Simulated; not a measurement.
# V_Cl (+1) in a 24-atom cell of SrClF (P4/nmm), part 2 of 2

Aim: the structure, spin and electronic states of V_Cl in SrClF (P4/nmm) with charge +1. The model is a cell of 24 host atoms with 1 Cl taken out.

Plane-wave PAW DFT, PBEsol; relaxation and single points of a defect supercell at fixed charge in a uniform background.

So far: The structure; Relaxation, PBEsol.

## 3. Levels and charges at this geometry

Level of this step: plane-wave PAW DFT, PBEsol; single point of a charged defect supercell on the structure relaxed with PBEsol; PAW set soft_1.

The relaxed structure is kept and the sampling changed to a 2×2×2 shifted mesh. This run also reports how far each state near the gap is spread.

The sampling is now a 2×2×2 shifted mesh.

The input, qp1.point/input.yaml:

```yaml
crystal:
  checkpoint: "../qp1.relax.run"
  host: checkpoint
total_charge: 1
basis:
  ecutwfc: 420
  xc_grid: 2
hamiltonian:
  xc: pbesol
  pseudopotentials: { kind: paw, paw: { folder: soft_1 }, xc_functional: pbe }
kpoints:
  mp_grid: { grid: [2, 2, 2], shift: [0.5, 0.5, 0.5] }
scf:
  occupations: { method: fermi_dirac, width: 0.01 }
  max_iter: 60
output:
  forces: true
  eigenvalues: true
  charged_corrections:
    epsilon: [3.01, 3.01, 2.95]
    static_epsilon: [8.94, 8.94, 8.62]
    defect_position: [0.821808, 0.571808, 0.75]
  eigenstates: { localisation: true }
  populations: true
  band_densities: [{ bands: [v1, v1] }, { bands: [c1, c1] }]
  write_density: true
  write_potential: true
  volumetric_format: npy
checkpoint:
  read: "../qp1.relax.run"
  write: "../qp1.point.run"
  compress: false
  write_wavefunctions: false
  write_every: 100000
```

Run with:

```
$ dft run input.yaml --threads 4 --pin off --max-ram 15073MiB --backend cpu --events-out ev --progress --plain --runs-dir out
```

Numbers of over 12 decimals in the logs are rounded to 6 here.

Output:

```text
[...]
Warning: the atoms were moved onto the symmetric positions of the space group found under crystal.symmetry.tolerance 1.0e-5 (fractional; [...]
Warning: at least one further symmetry operation maps every atom of the structure, as the run holds it, onto an atom to within 3.13e-5 (fractional), and is not used: no operation is sought that the atoms, as the run holds them, miss by more than 2.00e-5, [...]
Warning: checkpoint.read: the run can stay near the saved state's solution: 22 site(s) moved relative to the saved geometry (max |Δs| = 7.622e-6 fractional); [...]
crystal.checkpoint: the structure is that of <dir>, a `relax` run, at its step 5: its result, under pbesol at a charge of 1 e; 23 atoms read, 0 with a starting moment; crystal.structure_sha256 for this input is
[...]
Crystal: 23 atoms, lattice volume = 461.544 Å³
Basis set: ecut = 420 eV, 9051 PW (Γ), exchange–correlation on 128×128×128 points (8 copies of the dense FFT grid, shifted against one another)
Bands: 115, of which v1, the nominal top of the filled ones, is band 92 counted from 1 (91 counted from 0)
Symmetry: 2 space group operations
[...]
k-points: 3 of 8 (time reversal used)
[...]
iter 1 solved again at ethr=2.88e-6 eV; its pass at ethr=3.10e-3 eV (dr2=5.29e-3 eV) is discarded
[...]
SCF iter   8: F=-41828.039246 eV  HF=-41828.039246 eV  |F-HF|=2.35e-8  |Δ(HF+E_count)|=   6.07e-8  Δρ=1.43e-6  dr2=1.05e-8  ethr=5.43e-11  ⟨swp⟩=12.7  Hψ=2607  notcnv=0
SCF 1 converged in 8 iterations: F = -41828.039246 eV  dr2 = 1.05e-8
[...]
SCF converged after 8 iterations
Free energy (F): -41828.039246 eV
[...]
Internal energy: -41828.039246 eV  (E = F + TS)
E sigma→0 (E₀):  -41828.039246 eV
Fermi energy:    6.994824 eV
[...]
--- Forces (eV/Å), atoms counted from 1 ---
  atom   1  Sr     0.02076090    -0.02076090     0.02235125
  atom   2  Sr    -0.02068532    -0.02060959     0.02225779
  atom   3  Sr     0.02060959     0.02068532     0.02225779
  atom   4  Sr    -0.02066596     0.02066596     0.02237440
  [... 2 atoms left out ...]
  atom   7  Sr     0.00002523    -0.00002523    -0.02767239
  [... 7 atoms left out ...]
  atom  15  Cl     0.01434194     0.01428857    -0.00794102
  [... 1 atom left out ...]
  atom  17  F      0.00006512     0.01949694    -0.00641087
  [... 1 atom left out ...]
  atom  19  F     -0.00004860    -0.01937975    -0.00656188
  atom  20  F      0.01937975     0.00004860    -0.00656188
  atom  21  F     -0.01949694    -0.00006512    -0.00641087
  [... 2 atoms left out ...]
  max |Σ_I F_I| component: 3.57e-5 eV/Å
[...]
F Makov-Payne    = n/a  (the rows are of the electrons' constant alone; dft place-levels tells what screens the charge)
[...]
--- Band table (eV) ---
[...]
[... further k-points left out ...]
--- Löwdin populations: 23 sites ---
  site symbol       q [e]
     0     Sr      8.2980
     1     Sr      8.2980
     2     Sr      8.2980
     3     Sr      8.2980
  [... 2 atoms left out ...]
     6     Sr      8.3047
  [... 7 atoms left out ...]
    14     Cl      7.6870
  [... 1 atom left out ...]
    16      F      7.7699
  [... 1 atom left out ...]
    18      F      7.7699
    19      F      7.7699
    20      F      7.7699
  [... 2 atoms left out ...]
  spilling = 0.008733 (of n_electrons = 184.000000)
--- Band densities, each state counted as filled ---
  window                                       electrons  max residual (eV)  cut levels
  bands: [v1, v1]                               2.000000             3.4e-9           1
  bands: [c1, c1]                               2.000000             3.4e-4           0
```

It took 9.4 s on 4 threads of Arm Neoverse V2, shared host; peak memory 1.1 GiB; 36 s of CPU time.

Under PBEsol at a 2×2×2 shifted mesh the largest force component on this structure is 0.03 eV/Å.

States next to the filling edge at the first k-point, on the run's own zero (eigenstates.tsv). The participation number counts the atoms that a state is spread over, of 23; bands count from 0.

| spin | band | energy (eV) | occupation | participation | largest share on | share |
| --- | --- | --- | --- | --- | --- | --- |
| both | 86 | 4.160 | 2.00 | 7.5 | Cl10 | 0.21 |
| both | 87 | 4.208 | 2.00 | 8.7 | Cl10 | 0.15 |
| both | 88 | 4.315 | 2.00 | 5.6 | Cl10 | 0.27 |
| both | 89 | 4.330 | 2.00 | 6.7 | Cl10 | 0.24 |
| both | 90 | 4.330 | 2.00 | 6.7 | Cl10 | 0.24 |
| both | 91 | 4.356 | 2.00 | 6.4 | Cl10 | 0.23 |
| both | 92 | 9.931 | 0.00 | 14.0 | Sr7 | 0.12 |
| both | 93 | 11.446 | 0.00 | 12.8 | Sr1 | 0.15 |
| both | 94 | 11.446 | 0.00 | 12.8 | Sr2 | 0.15 |
| both | 95 | 11.808 | 0.00 | 11.9 | Sr7 | 0.22 |
| both | 96 | 12.049 | 0.00 | 16.7 | Sr5 | 0.10 |

Under PBEsol at the first k-point of a 2×2×2 shifted mesh, the highest filled state is spread over 6 of 23 atoms, and the lowest empty one, 5.58 eV above it, is spread over 14 of 23 atoms.

Löwdin populations of the atoms near the centre, and their excess over far atoms of the same element, which can also hold differences between inequivalent host sites (the log counts sites from 0):

| atom | distance from the centre (Å) | electrons | excess |
| --- | --- | --- | --- |
| Sr7 | 3.10 | 8.305 | -0.008 |
| F17 | 3.11 | 7.770 | 0.002 |
| F20 | 3.11 | 7.770 | 0.002 |
| F21 | 3.12 | 7.770 | 0.002 |
| F19 | 3.12 | 7.770 | 0.002 |
| Sr2 | 3.15 | 8.298 | -0.014 |
| Sr1 | 3.16 | 8.298 | -0.014 |
| Sr4 | 3.16 | 8.298 | -0.014 |

Smooth density of the highest filled band in the ab plane at fractional z = 0.750, through the centre, with atoms of Sr and Cl within 0.45 Å of it.

Ten steps, logarithmic in the rise over the least value, from '_' (0.00 × 1e-2 Å⁻³) to '@' (2.94 × 1e-2 Å⁻³), each cell a mean:
```
______..::==**####**++--::....____..______________
__........::--====--::..____::::..::..____________
__....____........____....__::--::________________
______....______..::------::..::::..______________
________..____..--++****++==::....________________
______________..==##%%@@%%++--..__________________
______________..--**@@@@%%**--..__________________
________________::++##%%##++::..__________________
______________..--**%%@@%%++::____________________
______________..--**%%@@%%**--..__________________
______________..::==**####++--..__________________
________________..::--====--::____________________
________....________........______________________
____........________________......________________
__..::--..________________::::::::..______________
::..::----..______________::::..::..__..::......::
==--........______________..::::::__..--====----++
##++--..__..::::::....______......__::==**##****##
%%**==....::--====--::..____________::++##@@@@%%@@
@@##==....--++******==--..__________::==##@@@@%%@@
%%**--__::++##%%%%%%**==::__________..--++####**%%
++==::__--**%%%%%%%%##++--..__________..--====--==
::::__..--**@@@@##%%##++--..____________..::::....
______..--**%%@@%%##**++--..______________________
```
Columns run along a (9.0 Å), rows up along b (9.0 Å). Atoms in or near the plane, at fractional coordinates: Sr at (0.16, 0.39), Sr at (0.64, 0.91), Sr at (0.10, 0.85), Sr at (0.60, 0.35), Cl at (0.32, 0.07), Cl at (0.44, 0.67), Cl at (0.92, 0.19).

Smooth density of the lowest empty band in the ab plane at fractional z = 0.750, through the centre, with atoms of Sr and Cl within 0.45 Å of it.

Ten steps, logarithmic in the rise over the least value, from '0' (0.000 Å⁻³) to '9' (0.055 Å⁻³), each cell a mean:
```
4321111111001478723211234
4433211100000135466310123
3445411110001466665200112
2334322220012355344443222
3134434431022113678766544
4323444554245226899987765
5422334566466336899998876
6421234566557436899999987
7531123444367437899999998
7630012221256347899999998
8741111110133147899999999
9752421100011047899999999
9855640100012226899999999
8746634320003554799999999
7536478632111454578888887
4256488642245754545666555
1145356543357885641222232
3223124432346774342125665
5211001111235653121246766
3100000100123432000124454
3100001221012322100001466
4310002222112343210013566
5421111122112456421113455
4432111122102578630112345
```
Columns run along a (9.0 Å), rows up along b (9.0 Å). Atoms in or near the plane, at fractional coordinates: Sr at (0.16, 0.39), Sr at (0.64, 0.91), Sr at (0.10, 0.85), Sr at (0.60, 0.35), Cl at (0.32, 0.07), Cl at (0.44, 0.67), Cl at (0.92, 0.19).

Valence density in the ab plane at fractional z = 0.750, through the centre, with atoms of Sr and Cl within 0.45 Å of it. It is the smooth field of the valence electrons, not physical close to the nuclei.

Ten even steps from '_' (0.0 e/Å³) to '@' (2.5 e/Å³), each cell a mean:
```
__..::..____..::::::..____..++%%@@**::____________
::**##**::________________::##@@%%@@++..__________
==@@@@@@**::______________..**@@%%@@**..__________
==@@##%%%%--________________--**%%##--..__________
::**@@@@##::________....______::--::..____________
__::====--..____..::====::..______________________
______..________::==**++++::..____________________
________________::++++--**==..____________________
________________..==++++**==..____________________
__________________..--++==::..____________________
____________________........______________________
____..::..________________________________________
__..==####==..____________......__________________
__::%%@@@@%%--__________..==****--..______________
__::##@@##@@==..________::##@@@@%%--______________
__..==%%@@%%--__________::%%%%##@@++..____________
____..--====..__________..++@@@@%%==..____..::::..
::______....______________..==++==::____..==++++==
--..__________________________....______::++++==**
==..________..::::..____________________..++++--**
--..______..==**++==..__________________..::++**++
..________::++++==**--..__________________..::--::
__________..++++==**==..__________________________
__________..--++**++--..____..----..______________
```
Columns run along a (9.0 Å), rows up along b (9.0 Å). Atoms in or near the plane, at fractional coordinates: Sr at (0.16, 0.39), Sr at (0.64, 0.91), Sr at (0.10, 0.85), Sr at (0.60, 0.35), Cl at (0.32, 0.07), Cl at (0.44, 0.67), Cl at (0.92, 0.19).

## 4. Single point

The energy is taken again at a 2×2×2 shifted mesh, on the same structure.

The input, qp1.s4/input.yaml:

```yaml
crystal:
  checkpoint: "../qp1.relax.run"
  host: checkpoint
total_charge: 1
basis:
  ecutwfc: 420
  xc_grid: 2
hamiltonian:
  xc: pbesol
  pseudopotentials: { kind: paw, paw: { folder: soft_1 }, xc_functional: pbe }
kpoints:
  mp_grid: { grid: [2, 2, 2], shift: [0.5, 0.5, 0.5] }
scf:
  occupations: { method: fermi_dirac, width: 0.01 }
  max_iter: 60
  eigensolver: { kind: davidson }
output:
  forces: true
  eigenvalues: true
  charged_corrections:
    epsilon: [3.01, 3.01, 2.95]
    static_epsilon: [8.94, 8.94, 8.62]
    defect_position: [0.821808, 0.571808, 0.75]
checkpoint:
  write: "../qp1.s4.run"
  compress: false
  write_wavefunctions: false
  write_every: 100000
```

Output:

```text
[...]
Crystal: 23 atoms, lattice volume = 461.544 Å³
Basis set: ecut = 420 eV, 9051 PW (Γ), exchange–correlation on 128×128×128 points (8 copies of the dense FFT grid, shifted against one another)
Bands: 115, of which v1, the nominal top of the filled ones, is band 92 counted from 1 (91 counted from 0)
Symmetry: 2 space group operations
[...]
k-points: 3 of 8 (time reversal used)
[...]
SCF iter   1: F=—  HF=-41853.462909 eV  |F-HF|=—  |Δ(HF+E_count)|=         —  Δρ=1.49e-1  dr2=1.02e2  ethr=1.00e-1  ⟨swp⟩=7.7  Hψ=1241  notcnv=0
[...]
SCF iter   6: F=—  HF=-41828.036375 eV  |F-HF|=—  |Δ(HF+E_count)|=   7.14e-3  Δρ=1.78e-3  dr2=1.09e-2  ethr=1.20e-5  ⟨swp⟩=6.3  Hψ=927  notcnv=0  defer=2
[...]
SCF converged after 11 iterations
Free energy (F): -41828.039246 eV
[...]
Internal energy: -41828.039246 eV  (E = F + TS)
E sigma→0 (E₀):  -41828.039246 eV
Fermi energy:    6.994425 eV
[...]
--- Forces (eV/Å), atoms counted from 1 ---
  atom   1  Sr     0.02065019    -0.02065019     0.02247431
  atom   2  Sr    -0.02057525    -0.02049497     0.02237929
  atom   3  Sr     0.02049497     0.02057525     0.02237929
  atom   4  Sr    -0.02055148     0.02055148     0.02249567
  [... 2 atoms left out ...]
  atom   7  Sr     0.00002498    -0.00002498    -0.02799777
  [... 7 atoms left out ...]
  atom  15  Cl     0.01434868     0.01429512    -0.00794055
  [... 1 atom left out ...]
  atom  17  F      0.00006528     0.01949659    -0.00641077
  [... 1 atom left out ...]
  atom  19  F     -0.00004847    -0.01937984    -0.00656238
  atom  20  F      0.01937984     0.00004847    -0.00656238
  atom  21  F     -0.01949659    -0.00006528    -0.00641077
  [... 2 atoms left out ...]
  max |Σ_I F_I| component: 1.60e-5 eV/Å
[...]
--- Band table (eV) ---
[...]
[... further k-points left out ...]
```

It took 10 s on 4 threads; peak memory 1.1 GiB.

Under PBEsol at a 2×2×2 shifted mesh the largest force component on this structure is 0.03 eV/Å. Filled and empty levels lie 5.16 eV apart.

## 5. Single point

The energy is taken again at a 2×2×2 shifted mesh, on the same structure.

qp1.s5/input.yaml, as its differences from qp1.s4/input.yaml of step 4:

```diff
@@ -15,3 +15,3 @@
   max_iter: 60
-  eigensolver: { kind: davidson }
+  mixing: { algorithm: broyden }
 output:
@@ -24,3 +24,3 @@
 checkpoint:
-  write: "../qp1.s4.run"
+  write: "../qp1.s5.run"
   compress: false
```

Output:

```text
[...]
Crystal: 23 atoms, lattice volume = 461.544 Å³
Basis set: ecut = 420 eV, 9051 PW (Γ), exchange–correlation on 128×128×128 points (8 copies of the dense FFT grid, shifted against one another)
Bands: 115, of which v1, the nominal top of the filled ones, is band 92 counted from 1 (91 counted from 0)
Symmetry: 2 space group operations
[...]
k-points: 3 of 8 (time reversal used)
[...]
SCF iter   1: F=—  HF=-41854.070494 eV  |F-HF|=—  |Δ(HF+E_count)|=         —  Δρ=1.50e-1  dr2=1.03e2  ethr=3.10e-3  ⟨swp⟩=12.0  Hψ=2258  notcnv=0  defer=23
[...]
SCF iter  12: F=-41828.039246 eV  HF=-41828.039246 eV  |F-HF|=1.45e-7  |Δ(HF+E_count)|=   7.52e-7  Δρ=3.55e-6  dr2=3.81e-8  ethr=5.43e-11  ⟨swp⟩=21.0  Hψ=2070  notcnv=0
SCF 1 converged in 12 iterations: F = -41828.039246 eV  dr2 = 3.81e-8
[...]
SCF converged after 12 iterations
Stability not checked: this state was not tested for a lower state beside it, because the mixer in use, unlike msr1, does not test its closes by its own steps (another_mixer; see scf.mixing.algorithm and scf.lower_state_search)
Free energy (F): -41828.039246 eV
[...]
Internal energy: -41828.039246 eV  (E = F + TS)
E sigma→0 (E₀):  -41828.039246 eV
Fermi energy:    6.994530 eV
[...]
--- Forces (eV/Å), atoms counted from 1 ---
  atom   1  Sr     0.02070516    -0.02070516     0.02242736
  atom   2  Sr    -0.02062962    -0.02055403     0.02233331
  atom   3  Sr     0.02055403     0.02062962     0.02233331
  atom   4  Sr    -0.02061035     0.02061035     0.02244948
  [... 2 atoms left out ...]
  atom   7  Sr     0.00002558    -0.00002558    -0.02793096
  [... 7 atoms left out ...]
  atom  15  Cl     0.01434598     0.01429262    -0.00794106
  [... 1 atom left out ...]
  atom  17  F      0.00006511     0.01950466    -0.00640652
  [... 1 atom left out ...]
  atom  19  F     -0.00004857    -0.01938753    -0.00655741
  atom  20  F      0.01938753     0.00004857    -0.00655741
  atom  21  F     -0.01950466    -0.00006511    -0.00640652
  [... 2 atoms left out ...]
  max |Σ_I F_I| component: 5.31e-5 eV/Å
[...]
--- Band table (eV) ---
[...]
[... further k-points left out ...]
```

It took 8.2 s on 4 threads; peak memory 1 GiB; 32 s of CPU time.

Under PBEsol at a 2×2×2 shifted mesh the largest force component on this structure is 0.03 eV/Å. Filled and empty levels lie 5.16 eV apart.

## 6. A series in threads

qp1.s0/input.yaml, as its differences from qp1.s5/input.yaml of step 5:

```diff
@@ -15,3 +15,2 @@
   max_iter: 60
-  mixing: { algorithm: broyden }
 output:
@@ -24,3 +23,3 @@
 checkpoint:
-  write: "../qp1.s5.run"
+  write: "../qp1.s0.run"
   compress: false
```

Single points on the same structure, on Arm Neoverse V2, shared host:

| setting | threads | energy less the last (eV) | largest force (eV/Å) | SCF cycles | time | peak memory (GiB) |
| --- | --- | --- | --- | --- | --- | --- |
| 1 | 1 | 0.0000 | 0.032 | 12 | 32 s | 0.70 |
| 2 | 2 | 0.0000 | 0.032 | 12 | 16 s | 0.87 |
| 4 | 4 | 0.0000 | 0.032 | 12 | 8.5 s | 1.0 |
| 8 | 4 | 0.0000 | 0.032 | 12 | 8.9 s | 1.0 |

From the caveats of place-levels on the PBEsol run of this state at a 2×2×2 shifted mesh, each cut to its opening words:

- charge +1: its alignment with the host at atomic sites is doubtful: the cell is too small to show whether the defect's potential has decayed: take a larger one

## 7. Results

| Quantity | Value |
| --- | --- |
| charge | +1 |
| total moment | none, the run has no spin polarisation |
| energy gained in the first finished relaxation of this state as set up | 0.51 eV, from the randomly displaced start |
| largest displacement from the ideal sites | 0.14 Å |
| atoms nearest to the centre | Sr 3.10, F 3.11, F 3.11, F 3.12, F 3.12, Sr 3.15, Sr 3.16, Sr 3.16, Sr 3.18 Å |
| correction by place-levels, image charge and alignment (PBEsol) | -0.18 eV |
| highest filled state at the first k-point | spread over 6 of 23 atoms |
| lowest empty state at the first k-point | 5.58 eV above it, spread over 14 of 23 atoms |

What this shows: At charge +1 the cell relaxes by 0.51 eV from its start (a figure that depends in part on that start) in its first finished relaxation; after the last one (PBEsol) atoms stand up to 0.14 Å from the ideal sites; at the first k-point the highest filled state is spread over 6 of 23 atoms and the lowest empty one lies 5.58 eV above it. place-levels (PBEsol) holds charge +1 at 0 μB, and puts (+1/0) at 4.45 eV above the valence top, with a gap of 5.71 eV. The energy fell by 0.510 eV from the randomly displaced start; against the sites as typed, Cl12 ends farthest off, by 0.14 Å, once the mean shift is taken out. Against a neutral run at the same places, place-levels reads the difference in charge as narrow (0.66 Å where it is widest against the cell, wide from 1.22 Å); the carrier so read can be that of either run. What this leaves open: the images are only 8.2 Å apart; PBEsol makes the gap too small and tends to spread out bound carriers.

[Logs are printed without paths, hosts, clocks, repeated set-up lines and the standing remarks that a program may print on its own settings, such as how far it seeks lower states.]

[Hosts, paths, dates, database ids (printed as entryN), source tags and the programs' standing remarks are cut or masked in the printed files.]

[A defect's name tells the site on which it was built; relaxed atoms can leave that site.]

[For some hosts the program warned that the k-mesh of the response run may be too coarse for force constants and the static dielectric constant; such warnings are not shown here.]
